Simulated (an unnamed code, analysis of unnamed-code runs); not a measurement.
# Where V_S (site 2) puts its levels in the gap of Li9S3N (Pm-3m)

Wanted: the transition levels of a vacancy in Li9S3N (Pm-3m), from a cell of 52 host atoms with 1 S taken out.

Main program and level: unnamed code; place-levels on PBEsol runs: charge-transition levels and formation energies with image-charge correction and potential alignment at the atomic sites.

## 1. Starting point

The cell holds 51 atoms: 36 Li, 11 S and 4 N. Its edges and angles: a = 9.448 Å, b = 9.448 Å, c = 9.448 Å, α = 109.5°, β = 109.5°, γ = 109.5°. It derives from Li9S3N (space group Pm-3m). Nearest the centre at fractional (0.250, 0.250, 0.500): Li9 at 2.48 Å, Li24 at 2.48 Å, Li15 at 2.48 Å, Li1 at 2.48 Å, Li18 at 2.48 Å, Li29 at 2.48 Å, Li5 at 2.48 Å, Li33 at 2.48 Å.

Screening for the image-charge correction: ε∞ = 4.54, ε0 = 11.18, from a response run on this crystal (DFPT, PBEsol) at that run's own cell.

The cell's shortest repeat is 9.4 Å.

## 2. The runs of each charge state

A transition level is the Fermi level at which two charge states cost the same, so each charge needs its own total energy, at its own relaxed structure.

Each atom starts 0.03 Å or so off its site in a random direction: a symmetric start keeps its symmetry, and would miss off-centre moves and Jahn–Teller distortions. Forces are taken at the zone centre alone. The cell holds 1 electron fewer than the neutral one, with a uniform background that keeps it neutral on the whole. The electron count is odd, so at least one spin is unpaired; this run locks the moment at 1 μB.

The sampling was tested on the host first: at the k-points planned (1x1x1 Gamma-centred) its energy lies 0.019 eV an atom from the dense-mesh value, under the bound of 0.02 eV set for this test; that bounds the host's error, not the defect's.

One state's input; the others differ in charge, spin, start and seed, and in occupations where the table says so.

Contents of qp1_M1.relax_smeared/input.yaml:

```yaml
crystal:
  lattice:
    - [-5.45472802, 5.45472802, 5.45472802]
    - [5.45472802, -5.45472802, 5.45472802]
    - [5.45472802, 5.45472802, -5.45472802]
  atoms:
    - { symbol: Li, position: [0.0, 0.28303726, 0.5] }
    - { symbol: Li, position: [0.0, 0.78303726, 0.0] }
    - { symbol: Li, position: [0.5, 0.28303726, 0.0] }
    - { symbol: Li, position: [0.5, 0.78303726, 0.5] }
    - { symbol: Li, position: [0.21696274, 0.21696274, 0.21696274] }
    - { symbol: Li, position: [0.21696274, 0.71696274, 0.71696274] }
    - { symbol: Li, position: [0.71696274, 0.21696274, 0.71696274] }
    - { symbol: Li, position: [0.71696274, 0.71696274, 0.21696274] }
    - { symbol: Li, position: [0.28303726, 0.28303726, 0.78303726] }
    - { symbol: Li, position: [0.28303726, 0.78303726, 0.28303726] }
    - { symbol: Li, position: [0.78303726, 0.28303726, 0.28303726] }
    - { symbol: Li, position: [0.78303726, 0.78303726, 0.78303726] }
    - { symbol: Li, position: [0.0, 0.21696274, 0.0] }
    - { symbol: Li, position: [0.0, 0.71696274, 0.5] }
    - { symbol: Li, position: [0.5, 0.21696274, 0.5] }
    - { symbol: Li, position: [0.5, 0.71696274, 0.0] }
    - { symbol: Li, position: [0.21696274, 0.0, 0.0] }
    - { symbol: Li, position: [0.21696274, 0.5, 0.5] }
    - { symbol: Li, position: [0.71696274, 0.0, 0.5] }
    - { symbol: Li, position: [0.71696274, 0.5, 0.0] }
    - { symbol: Li, position: [0.0, 0.0, 0.78303726] }
    - { symbol: Li, position: [0.0, 0.5, 0.28303726] }
    - { symbol: Li, position: [0.5, 0.0, 0.28303726] }
    - { symbol: Li, position: [0.5, 0.5, 0.78303726] }
    - { symbol: Li, position: [0.0, 0.0, 0.5] }
    - { symbol: Li, position: [0.0, 0.5, 0.0] }
    - { symbol: Li, position: [0.5, 0.0, 0.0] }
    - { symbol: Li, position: [0.5, 0.5, 0.5] }
    - { symbol: Li, position: [0.28303726, 0.0, 0.5] }
    - { symbol: Li, position: [0.28303726, 0.5, 0.0] }
    - { symbol: Li, position: [0.78303726, 0.0, 0.0] }
    - { symbol: Li, position: [0.78303726, 0.5, 0.5] }
    - { symbol: Li, position: [0.0, 0.0, 0.21696274] }
    - { symbol: Li, position: [0.0, 0.5, 0.71696274] }
    - { symbol: Li, position: [0.5, 0.0, 0.71696274] }
    - { symbol: Li, position: [0.5, 0.5, 0.21696274] }
    - { symbol: S, position: [0.25, 0.25, 0.5] }
    - { symbol: S, position: [0.25, 0.75, 0.0] }
    - { symbol: S, position: [0.75, 0.25, 0.0] }
    - { symbol: S, position: [0.75, 0.75, 0.5] }
    - { symbol: S, position: [0.0, 0.25, 0.75] }
    - { symbol: S, position: [0.0, 0.75, 0.25] }
    - { symbol: S, position: [0.5, 0.25, 0.25] }
    - { symbol: S, position: [0.5, 0.75, 0.75] }
    - { symbol: S, position: [0.25, 0.0, 0.75] }
    - { symbol: S, position: [0.25, 0.5, 0.25] }
    - { symbol: S, position: [0.75, 0.0, 0.25] }
    - { symbol: S, position: [0.75, 0.5, 0.75] }
    - { symbol: "N", position: [0.0, 0.0, 0.0] }
    - { symbol: "N", position: [0.0, 0.5, 0.5] }
    - { symbol: "N", position: [0.5, 0.0, 0.5] }
    - { symbol: "N", position: [0.5, 0.5, 0.0] }
  supercell: [1, 1, 1]
  defects: [{ vacancy: 36 }]
total_charge: 1
basis:
  ecutwfc: 420
  xc_grid: 2
hamiltonian:
  xc: pbesol
kpoints:
  mp_grid: { grid: [1, 1, 1] }
magnetization:
  spin_polarized: true
  initial_magnetization: 1
  spin_locking: { lock_magnetization: hard }
scf:
  occupations: { method: fermi_dirac, width: 0.01 }
  max_iter: 80
output:
  forces: true
  charged_corrections: { epsilon: 4.54, static_epsilon: 11.18 }
relax:
  f_tol: 0.01
  max_steps: 80
  random_displacement: { amplitude: 0.03, seed: 7 }
checkpoint:
  write: "../qp1_M1.relax_smeared.run"
  compress: false
  write_wavefunctions: true
  write_every: 100000
```

Run with:

```
$ dft run input.yaml --threads 4 --pin off --max-ram 7536MiB --backend cpu --events-out ev --progress --plain --runs-dir out
```

The run of this state that the levels use, under PBEsol:

Contents of qp1_M1.point/input.yaml:

```yaml
crystal:
  checkpoint: "../qp1_M1.relax_smeared.run"
  host: checkpoint
total_charge: 1
basis:
  ecutwfc: 420
  xc_grid: 2
hamiltonian:
  xc: pbesol
kpoints:
  mp_grid: { grid: [1, 1, 1] }
magnetization:
  spin_polarized: true
  initial_magnetization: 1
  spin_locking: { lock_magnetization: hard }
scf:
  occupations: { method: fermi_dirac, width: 0.01 }
  max_iter: 80
output:
  forces: true
  eigenvalues: true
  charged_corrections:
    epsilon: 4.54
    static_epsilon: 11.18
    defect_position: [0.25, 0.25, 0.5]
  eigenstates: { localisation: true }
  populations: true
  efg: {}
  band_densities: [{ bands: [v1, v1] }, { bands: [c1, c1] }]
  write_density: true
  write_potential: true
  volumetric_format: npy
  elf: true
checkpoint:
  read: "../qp1_M1.relax_smeared.run"
  write: "../qp1_M1.point.run"
  compress: false
  write_wavefunctions: false
  write_every: 100000
```

Relaxations under PBEsol at the zone centre alone; times on 4 threads of Intel Xeon Platinum 8488C (Sapphire Rapids), shared host:

```
charge  moment (μB)  occupations    outcome  steps  largest displacement against the far atoms (Å)   time
    +1            1  fermi-dirac  converged      4                                            0.21   12 s
     0            0  fermi-dirac  converged      4                                            0.17  6.1 s
```

Single points under PBEsol at the zone centre alone; times on 4 threads of Intel Xeon Platinum 8488C (Sapphire Rapids), shared host:

```
charge  moment (μB)  occupations    outcome   time
    +1            1  fermi-dirac  converged    8 s
     0            0  fermi-dirac  converged  1.6 s
```

Distances (Å) from the ideal centre to the nearest atoms after relaxation with PBEsol:

```
charge  moment (μB)       1.       2.       3.       4.       5.       6.
     0            0  Li 2.49  Li 2.49  Li 2.49  Li 2.49  Li 2.49  Li 2.49
    +1            1  Li 2.59  Li 2.59  Li 2.59  Li 2.59  Li 2.59  Li 2.59
```

## 3. place-levels, PBEsol

A charged cell interacts with its images and the background, and its potential has another zero than the host's. place-levels removes the first by a point-charge model, screened by the static dielectric constant since the ions have relaxed around the charge, and the second by comparing potentials at atoms far from the defect.

The host is a run of the defect-free crystal in the same cutoffs, grids and k-points, so that basis and sampling errors cancel in part in the differences. Its band edges come from a run of the primitive cell that searches the zone for them. Chemical potentials are energies per atom of S (S12 rings, Pnnm, not the stable S8 form), run with the same functional and cutoff.

Contents of levels.point.yaml:

```yaml
host:
  run: host.point.run
  levels_from: { run: edges.point.run }
states: [qp1_M1.point.run, q0.point.run]
geometry_from:
  qp1_M1.point.run: qp1_M1.relax_smeared.run
  q0.point.run: q0.relax_smeared.run
  host.point.run: host.relax.run
chemical_potentials:
  S:
    energy: -884.879081
    dataset: "<sha256 of the dataset>"
epsilon: 4.54
static_epsilon: 11.18
vertical:
  - { from: qp1_M1.point.run, to: qp1_M1.point_neutral.run }
```

Run with:

```
$ dft place-levels levels.point.yaml -- --threads 4 --pin off --max-ram 7536MiB
```

Numbers of over 12 decimals in the logs are rounded to 6 here.

Output:

```text
[... repeated set-up lines and file paths are left out, and long positions are rounded to six places ...]
(+1/0) 0.945 eV above the valence edge, 1.421 eV under the conduction edge
formation energy of charge +1: +3.015 eV with the Fermi level at the valence edge
formation energy of charge 0: +3.960 eV with the Fermi level at the valence edge
vertical +1 to 0: no energy, since no alignment is typed
  the change from vertical[0].from (qp1_M1.point.run) to vertical[0].to (qp1_M1.point_neutral.run): by its potential at epsilon 4.54 it stands at 0.250 0.250 0.500, with an rms radius of about 2.3 Å (1.3 1.3 1.4 Å across the planes of the cell's vectors); [...]
  edges by pbesol of host.levels_from (edges.point.run), its mesh sampled to repeats of 27.27 Å (the valence edge -0.034 eV and the conduction edge -0.008 eV from those of the host's own run), gap 2.365 eV; the host is sampled to repeats of 9.45 Å
  the defect's cells are sampled to repeats of 9.45 Å, like sampling
  charge +1: -18610.8340 eV with its correction of -0.094 eV, at epsilon 11.18, aligned at sites: -0.3087 eV, mean over 13 atomic sites at or beyond 4.72 Å from the defect at [0.2500, 0.2500, 0.5000], with +0.000000 for the charge's moments and without [...]
  charge 0: +0.000 eV for its dipole among its images, +0.000 omitted
  of states[0] (qp1_M1.point.run): it parts from the run at its places by a charge that spreads by about 1.4 Å along one vector (1.3 Å or more is wide), by its potential at epsilon 4.54, taken for that of held ions (one typed too small widens it), where the [...]
  of states[1] (q0.point.run): its only k-point is the zone centre, where a defect's energies can be off by tenths of an eV or more: see "From the zone centre to a mesh" in the quickstart
  of vertical[0].from (qp1_M1.point.run): its only k-point is the zone centre, where a defect's energies can be off by tenths of an eV or more: see "From the zone centre to a mesh" in the quickstart; [...]
  of vertical[0].to (qp1_M1.point_neutral.run): its only k-point is the zone centre, where a defect's energies can be off by tenths of an eV or more: see "From the zone centre to a mesh" in the quickstart
```

Run time: 0.21 s. Hardware: 4 threads of Intel Xeon Platinum 8488C (Sapphire Rapids), shared host.

Levels between the charges placed, in eV above the valence top:

```
        gap (eV)  (+1/0)
PBEsol      2.37    0.94
```

Corrections by state:

```
charge  moment (μB)  image terms and alignment (eV)  band filling (eV)  ε used  over the lowest of its charge, as the program ranks them, band filling apart (eV)
    +1          1.0                          -0.094                  -   11.18                                                                              0.000
     0          0.0                           0.000                  -       -                                                                              0.000
```

The charged structures listed were also run neutral, and place-levels reads from each pair, by the potential or the spins, how wide the charge is by which they differ; that can be the carrier of either run.

```
charge  rms radius (Å)  spread where it is widest against the cell (Å)  wide from (Å)  reading
    +1             2.3                                            1.37           1.34     wide
```

The neutral runs of these pairs need not share the spin of the lowest neutral state, and very wide values only mean spread over the cell.

From the program's caveats on the states, each cut to its opening words:

- charge +1 (1 μB): it parts from the run at its places by a charge that spreads by about 1.4 Å along one vector (1.3 Å or more is wide), by its potential at epsilon 4.54, taken [...]
- charge +1 (1 μB), 0: its only k-point is the zone centre, where a defect's energies can be off by tenths of an eV or more
- charge +1 (1 μB): its alignment with the host at atomic sites is doubtful: the mean over the far sites moves by +0.0607 eV from their farther parts to their nearer, more than [...]

Chemical potentials of the elements' reference phases, run alike. Formation energies (elemental references), with the Fermi level at the valence top and at the conduction bottom (gap 2.37 eV):

```
charge  at valence top (eV)  at conduction bottom (eV)  correction included (eV)
    +1                 3.01                       5.38                     -0.09
     0                 3.96                       3.96                      0.00
```

```tsv
Fermi level (eV)	lowest formation energy (eV)
0.00	3.01
0.21	3.23
0.43	3.44
0.64	3.66
0.86	3.87
1.07	3.96
1.29	3.96
1.51	3.96
1.72	3.96
1.94	3.96
2.15	3.96
2.37	3.96
```

## 4. What came out

```json
{"gap of the host": "2.37 eV (PBEsol)", "level (plus 1/0)": "0.94 eV above the valence top", "lowest of the charges placed, just above the valence top (0.02 eV)": "+1", "lowest of the charges placed, just below the conduction bottom (0.02 eV)": "0", "lowest formation energy at mid-gap of the charges run, elemental references": "3.96 eV"}
```

Of the charges placed (0 and +1), the lowest changes at 0.94 eV (+1/0) above the valence top, in a gap of 2.37 eV. Charges above +1 and below 0 were not placed, so these runs say nothing of levels that involve them. States placed: +1 at 1 μB; 0 at 0 μB. Other spin states or structures, where not listed, weren't placed. The program doubts the alignment of potentials for at least one state, a sign that the cell is small. Keep in mind: sampling at the zone centre alone can move energies of charged and open-shell states by tenths of an eV or more in cells of this size; PBEsol makes the gap too small and tends to spread out bound carriers; where a gas molecule sets a chemical potential or the host's formation energy, its binding is uncorrected.

[Logs are printed without paths, hosts, clocks, repeated set-up lines and the standing remarks that a program may print on its own settings, such as how far it seeks lower states.]

[Hosts, paths, dates, database ids (printed as entryN), source tags and the programs' standing remarks are cut or masked in the printed files.]

[Where a table of states has a column of steps, it counts the stored structures, which are thinned; the runs took as many ionic steps or more.]

[A defect's name tells the site on which it was built; relaxed atoms can leave that site.]

[For some hosts the program warned that the k-mesh of the response run may be too coarse for force constants and the static dielectric constant; such warnings are not shown here.]
